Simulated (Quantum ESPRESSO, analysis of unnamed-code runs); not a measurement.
## AlAs (F-43m):H_i (0), modes by finite differences (Quantum ESPRESSO)

Aim: the highest vibrational modes at H_i in AlAs (F-43m), charge 0, from forces under small displacements. Model: a cell of 54 host atoms with 1 H put in.

Calculated with Quantum ESPRESSO 7.5; Quantum ESPRESSO plane-wave DFT, PBE, GBRV 1.5 PBE potentials; relaxation and finite-displacement force constants of a defect supercell.

## 1. The starting structure

The cell holds 55 atoms: 27 Al, 27 As and 1 H. Cell: a = 12.163 Å, b = 12.163 Å, c = 12.163 Å, α = 60.0°, β = 60.0°, γ = 60.0°. It derives from AlAs. Nearest the centre at fractional (0.469, 0.469, 0.261): H55 at 0.15 Å, As28 at 1.55 Å, Al33 at 2.32 Å, Al45 at 2.36 Å, Al27 at 2.46 Å, As44 at 2.93 Å, As26 at 2.93 Å, As32 at 2.94 Å.

The host's cell was relaxed beforehand at this level; the supercell's shortest repeat is 12.2 Å, and it is sampled at the zone centre.

## 2. Relaxation

Harmonic modes want a structure without forces; the start is slightly displaced and has no symmetry.

Contents of pw.in:

```
&CONTROL
  calculation = 'relax'
  prefix = 'pwscf'
  outdir = './tmp'
  pseudo_dir = './pseudo'
  tprnfor = .true.
  disk_io = 'low'
  nstep = 90
  forc_conv_thr = 0.00047
  etot_conv_thr = 0.0001
/
&SYSTEM
  ibrav = 0
  nat = 55
  ntyp = 3
  ecutwfc = 45
  ecutrho = 360
  nbnd = 117
  occupations = 'smearing'
  smearing = 'fd'
  degauss = 0.00073499
  nspin = 2
  starting_magnetization(1) = 0.1667
  starting_magnetization(2) = 0.1
  starting_magnetization(3) = 0.5
  tot_magnetization = 1
  nosym = .true.
/
&ELECTRONS
  conv_thr = 6d-08
  electron_maxstep = 100
  mixing_beta = 0.3
/
&IONS
  ion_dynamics = 'bfgs'
/
ATOMIC_SPECIES
Al    26.9815 al_pbe_v1.uspp.F.UPF
As    74.9216 as_pbe_v1.uspp.F.UPF
H      1.0080 h_pbe_v1.4.uspp.F.UPF
CELL_PARAMETERS angstrom
   0.0000000000    8.6006493620    8.6006493620
   8.6006493620    0.0000000000    8.6006493620
   8.6006493620    8.6006493620    0.0000000000
ATOMIC_POSITIONS angstrom
Al     0.0000184523    0.0044811831   -0.0041120678
As     1.4200826828    1.4266214986    1.4185668620
Al     2.8677852747    2.8869863494   -0.0073830978
As     4.2910175575    4.3076723118    1.4387948655
Al     5.7353474551    5.7198092207   -0.0004387773
As     7.1776373496    7.1470445835    1.4265773239
Al     2.8383647796   -0.0193430661    2.8392570951
As     4.2967983140    1.4144298631    4.3043936464
Al     5.7361175076    2.8640791565    2.8291317250
As     7.1591274082    4.2995971668    4.3020243158
Al     8.5776973255    5.7265999422    2.8522053345
As    10.0219583638    7.1831212810    4.2882116609
Al     5.7332784158    0.0132658480    5.7250122348
As     7.1655322724    1.4350985225    7.1681645283
Al     8.5822735246    2.8680252241    5.7541485927
As    10.0108837522    4.3132154213    7.1689981121
Al    11.4579104268    5.7637724895    5.7452001370
As    12.8829847095    7.1683255451    7.1758581454
Al    -0.0028317319    2.8771267747    2.8658853609
As     1.4434502737    4.3219025199    4.2901897472
Al     2.8699301998    5.7268166277    2.8687921468
As     4.2825167631    7.1585182777    4.2973817414
Al     5.7472476994    8.6178276921    2.8470302038
As     7.1552881662   10.0437944737    4.2704383842
Al     2.8599355727    2.8654238168    5.7526214660
As     4.3106657395    4.2954164797    7.1616791633
Al     5.7150015863    5.8480309464    5.7016643706
As     7.1444317725    7.1936519817    7.1581500183
Al     8.5976900986    8.5839383549    5.7335934193
As    10.0274372040   10.0515828390    7.1770041292
Al     5.7334040871    2.8769088360    8.5955513187
As     7.1829896971    4.3002436876   10.0428416577
Al     8.5038323686    5.7597672450    8.4740340532
As    10.0035609882    7.1626406485   10.0205920082
Al    11.4699932746    8.6343207114    8.5881735143
As    12.8916148892   10.0371719815   10.0414861217
Al    -0.0026460910    5.7306772864    5.7443031857
As     1.4412401749    7.1517026642    7.1660200819
Al     2.8674124234    8.5848320927    5.7376638278
As     4.2874553338   10.0486719230    7.1700989904
Al     5.7351058386   11.4586670574    5.7319870940
As     7.1372416073   12.8840029310    7.1726503987
Al     2.8349546150    5.7464653692    8.5744579149
As     4.3116757585    7.1545253462   10.0457757886
Al     5.7435875819    8.4853867415    8.6943355182
As     7.1888334090   10.0331038488   10.0299821783
Al     8.5982513575   11.4529051978    8.6171281634
As    10.0259475434   12.9002061868   10.0221914763
Al     5.7243751448    5.7146003641   11.4863885224
As     7.1648964881    7.1816966260   12.9011739120
Al     8.5902333091    8.5957490831   11.4591290169
As    10.0342103088   10.0284619197   12.8964752173
Al    11.4468538624   11.4554297938   11.4923433459
As    12.8909055448   12.8851626362   12.9060339380
H      6.3803899752    6.1657927376    8.0439433720
K_POINTS gamma
```

Run with:

```sh
OMP_NUM_THREADS=1 mpirun -n 4 pw.x -in pw.in > pw.out
```

Log:

```text
[shortened: banners, details of potentials and solvers, and blank lines are left out]
     gamma-point specific algorithms are used
     bravais-lattice index     =            0
     lattice parameter (alat)  =      22.9850  a.u.
     unit-cell volume          =    8586.5820 (a.u.)^3
     number of atoms/cell      =           55
     number of atomic types    =            3
     number of electrons       =       217.00 (up: 109.00, down: 108.00)
     number of Kohn-Sham states=          117
     kinetic-energy cutoff     =      45.0000  Ry
     charge density cutoff     =     360.0000  Ry
     scf convergence threshold =      6.0E-08
     mixing beta               =       0.3000
     number of iterations used =            8  plain     mixing
     energy convergence thresh.=      1.0E-04
     force convergence thresh. =      4.7E-04
     Exchange-correlation=  SLA  PW   PBX  PBC
                           (   1   4   3   4   0   0   0)
     nstep                     =           90
     crystal axes: (cart. coord. in units of alat)
               a(1) = (   0.000000   0.707107   0.707107 )
               a(2) = (   0.707107   0.000000   0.707107 )
               a(3) = (   0.707107   0.707107   0.000000 )
     PseudoPot. # 1 for Al read from file:
     al_pbe_v1.uspp.F.UPF
     Pseudo is Ultrasoft + core correction, Zval =  3.0
[...]
PseudoPot. # 2 for As read from file:
     as_pbe_v1.uspp.F.UPF
     Pseudo is Ultrasoft + core correction, Zval =  5.0
[...]
PseudoPot. # 3 for H  read from file:
     h_pbe_v1.4.uspp.F.UPF
     Pseudo is Ultrasoft, Zval =  1.0
     atomic species   valence    mass     pseudopotential
     Al                3.00    26.98150     Al( 1.00)
     As                5.00    74.92160     As( 1.00)
     H                 1.00     1.00800     H ( 1.00)
     Starting magnetic structure
     atomic species   magnetization
     Al              0.167
     As              0.100
     H               0.500
     No symmetry found
     site n.     atom                  positions (alat units)
         1        Al     tau(   1) = (   0.0000015   0.0003684  -0.0003381  )
         2        As     tau(   2) = (   0.1167528   0.1172904   0.1166282  )
         3        Al     tau(   3) = (   0.2357764   0.2373551  -0.0006070  )
         4        As     tau(   4) = (   0.3527882   0.3541575   0.1182913  )
[...]
number of k points=     1  Fermi-Dirac smearing, width (Ry)=  0.0007
                       cart. coord. in units 2pi/alat
        k(    1) = (   0.0000000   0.0000000   0.0000000), wk =   1.0000000
     Dense  grid:   495468 G-vectors     FFT dimensions: ( 144, 144, 144)
     Smooth grid:   174791 G-vectors     FFT dimensions: ( 100, 100, 100)
     Generating pointlists ...
     new r_m :   0.0748 (alat units)  1.7183 (a.u.) for type    1
     new r_m :   0.0528 (alat units)  1.2139 (a.u.) for type    2
     new r_m :   0.0528 (alat units)  1.2139 (a.u.) for type    3
     starting charge     216.9268, renormalised to     217.0000
     Self-consistent Calculation
     iteration #  1     ecut=    45.00 Ry     beta= 0.30
     total energy              =   -1270.32502560 Ry
     estimated scf accuracy    <       2.23061250 Ry
     total magnetization       =     1.00 Bohr mag/cell
     absolute magnetization    =     1.50 Bohr mag/cell
     iteration #  2     ecut=    45.00 Ry     beta= 0.30
     total energy              =   -1270.40007694 Ry
     estimated scf accuracy    <       0.72336040 Ry
     total magnetization       =     1.00 Bohr mag/cell
[...]
c_bands:  3 eigenvalues not converged
[...]
c_bands:  1 eigenvalues not converged
     c_bands:  3 eigenvalues not converged
[...]
[... 265 further cycles ...]
[...]
iteration #  7     ecut=    45.00 Ry     beta= 0.30
     total energy              =   -1270.59162579 Ry
     estimated scf accuracy    <          1.2E-09 Ry
     total magnetization       =     1.00 Bohr mag/cell
     absolute magnetization    =     1.12 Bohr mag/cell
     iteration #  8     ecut=    45.00 Ry     beta= 0.30
     Magnetic moment per site  (integrated on atomic sphere of radius R)
     atom   1 (R=0.075)  charge=  0.7102  magn= -0.0001
     atom   2 (R=0.053)  charge=  0.6560  magn=  0.0004
     atom   3 (R=0.075)  charge=  0.7114  magn=  0.0001
     atom   4 (R=0.053)  charge=  0.6561  magn=  0.0000
[...]
End of self-consistent calculation
 ------ SPIN UP ------------
          k = 0.0000 0.0000 0.0000 ( 21948 PWs)   bands (ev):
    -7.1102  -6.5180  -6.1564  -6.1489  -6.1476  -6.1407  -6.1395  -6.1274
    -6.1052  -5.9188  -5.8239  -5.8239  -5.8105  -5.8103  -5.7790  -5.4225
    -5.3211  -5.3036  -5.3029  -5.2989  -5.2974  -5.2968  -5.2888  -5.2866
    -5.2760  -5.2749  -5.2659  -0.5602  -0.4676  -0.4667  -0.4011  -0.3943
[...]
------ SPIN DOWN ----------
          k = 0.0000 0.0000 0.0000 ( 21948 PWs)   bands (ev):
    -7.0866  -6.4589  -6.1460  -6.1426  -6.1414  -6.1360  -6.1350  -6.1243
    -6.0919  -5.9093  -5.8148  -5.8147  -5.8079  -5.8077  -5.7597  -5.4092
    -5.3211  -5.2984  -5.2978  -5.2898  -5.2870  -5.2866  -5.2832  -5.2824
    -5.2695  -5.2691  -5.2544  -0.4483  -0.4472  -0.4394  -0.3958  -0.3915
[...]
the spin up/dw Fermi energies are     6.0138    5.1322 ev
!    total energy              =   -1270.59162579 Ry
     estimated scf accuracy    <          1.4E-10 Ry
     smearing contrib. (-TS)   =      -0.00000000 Ry
     internal energy E=F+TS    =   -1270.59162579 Ry
     The total energy is F=E-TS. E is the sum of the following terms:
     one-electron contribution =     100.31264040 Ry
     hartree contribution      =      47.73679072 Ry
     xc contribution           =    -969.60176641 Ry
     ewald contribution        =    -449.03929050 Ry
     total magnetization       =     1.00 Bohr mag/cell
     absolute magnetization    =     1.12 Bohr mag/cell
     convergence has been achieved in   8 iterations
     Forces acting on atoms (cartesian axes, Ry/au):
     atom    1 type  1   force =     0.00011056   -0.00017739   -0.00034788
     atom    2 type  2   force =     0.00016530    0.00036975    0.00033756
     atom    3 type  1   force =    -0.00020905    0.00012345    0.00000414
     atom    4 type  2   force =     0.00000766   -0.00012560   -0.00011469
[...]
Total force =     0.002407     Total SCF correction =     0.000014
     Energy error            =      1.3E-05 Ry
     Gradient error          =      5.7E-04 Ry/Bohr
     number of scf cycles    =  30
     number of bfgs steps    =  29
     energy             old  =   -1270.5916124226 Ry
     energy             new  =   -1270.5916257901 Ry
     CASE: energy            _new < energy            _old
     new trust radius        =       0.0043951846 bohr
     new conv_thr            =       0.0000000006 Ry
ATOMIC_POSITIONS (angstrom)
Al               0.0102209874        0.0175347508       -0.0162392280
As               1.4377069090        1.4400730470        1.4292428188
Al               2.8739768902        2.8735220304       -0.0077584944
As               4.3073764996        4.3110937345        1.4193218497
[...]
Generating pointlists ...
     Self-consistent Calculation
     iteration #  1     ecut=    45.00 Ry     beta= 0.30
     total energy              =   -1270.59163513 Ry
     estimated scf accuracy    <       0.00000320 Ry
     total magnetization       =     1.00 Bohr mag/cell
     absolute magnetization    =     1.12 Bohr mag/cell
     iteration #  2     ecut=    45.00 Ry     beta= 0.30
     total energy              =   -1270.59163525 Ry
     estimated scf accuracy    <       0.00000106 Ry
     total magnetization       =     1.00 Bohr mag/cell
[...]
iteration #  6     ecut=    45.00 Ry     beta= 0.30
     total energy              =   -1270.59163542 Ry
     estimated scf accuracy    <          9.3E-10 Ry
     total magnetization       =     1.00 Bohr mag/cell
     absolute magnetization    =     1.12 Bohr mag/cell
     iteration #  7     ecut=    45.00 Ry     beta= 0.30
     Magnetic moment per site  (integrated on atomic sphere of radius R)
     atom   1 (R=0.075)  charge=  0.7102  magn= -0.0001
     atom   2 (R=0.053)  charge=  0.6560  magn=  0.0004
     atom   3 (R=0.075)  charge=  0.7114  magn=  0.0001
     atom   4 (R=0.053)  charge=  0.6561  magn=  0.0000
[...]
End of self-consistent calculation
 ------ SPIN UP ------------
          k = 0.0000 0.0000 0.0000 ( 21948 PWs)   bands (ev):
    -7.1104  -6.5194  -6.1562  -6.1486  -6.1472  -6.1409  -6.1395  -6.1271
    -6.1054  -5.9187  -5.8237  -5.8236  -5.8103  -5.8103  -5.7793  -5.4227
    -5.3212  -5.3034  -5.3029  -5.2987  -5.2974  -5.2968  -5.2888  -5.2867
    -5.2753  -5.2744  -5.2657  -0.5616  -0.4677  -0.4674  -0.4009  -0.3945
[...]
------ SPIN DOWN ----------
          k = 0.0000 0.0000 0.0000 ( 21948 PWs)   bands (ev):
    -7.0868  -6.4602  -6.1458  -6.1425  -6.1412  -6.1359  -6.1348  -6.1240
    -6.0922  -5.9092  -5.8146  -5.8144  -5.8077  -5.8077  -5.7600  -5.4094
    -5.3213  -5.2983  -5.2977  -5.2898  -5.2869  -5.2865  -5.2832  -5.2826
    -5.2688  -5.2685  -5.2541  -0.4484  -0.4480  -0.4397  -0.3956  -0.3917
[...]
the spin up/dw Fermi energies are     6.0133    5.1317 ev
!    total energy              =   -1270.59163542 Ry
     estimated scf accuracy    <          1.3E-10 Ry
     smearing contrib. (-TS)   =      -0.00000000 Ry
     internal energy E=F+TS    =   -1270.59163542 Ry
     The total energy is F=E-TS. E is the sum of the following terms:
     one-electron contribution =     100.31431646 Ry
     hartree contribution      =      47.73602851 Ry
     xc contribution           =    -969.60151404 Ry
     ewald contribution        =    -449.04046635 Ry
     total magnetization       =     1.00 Bohr mag/cell
     absolute magnetization    =     1.12 Bohr mag/cell
     convergence has been achieved in   7 iterations
     Forces acting on atoms (cartesian axes, Ry/au):
     atom    1 type  1   force =     0.00009903   -0.00000834   -0.00028582
     atom    2 type  2   force =     0.00008383    0.00027320    0.00027287
     atom    3 type  1   force =    -0.00018178    0.00013822   -0.00009359
     atom    4 type  2   force =    -0.00004018   -0.00003386   -0.00012009
[...]
Total force =     0.002099     Total SCF correction =     0.000011
     Energy error            =      9.6E-06 Ry
     Gradient error          =      4.5E-04 Ry/Bohr
     bfgs converged in  31 scf cycles and  30 bfgs steps
     (criteria: energy <  1.0E-04 Ry, force <  4.7E-04 Ry/Bohr)
     End of BFGS Geometry Optimization
     Final energy             =   -1270.5916354181 Ry
Begin final coordinates
ATOMIC_POSITIONS (angstrom)
Al               0.0102209874        0.0175347508       -0.0162392280
As               1.4377069090        1.4400730470        1.4292428188
Al               2.8739768902        2.8735220304       -0.0077584944
As               4.3073764996        4.3110937345        1.4193218497
[...]
End final coordinates
   JOB DONE.
```

Wall time 44 min (4 MPI ranks of Arm Neoverse V1, shared host); peak memory 2.9 GiB; 2.9 h of CPU time.

(Continued in part 2 of 2.)

[Logs are printed without paths, hosts, clocks, repeated set-up lines and the standing remarks that a program may print on its own settings, such as how far it seeks lower states.]

[Hosts, paths, dates, database ids (printed as entryN), source tags and the programs' standing remarks are cut or masked in the printed files.]
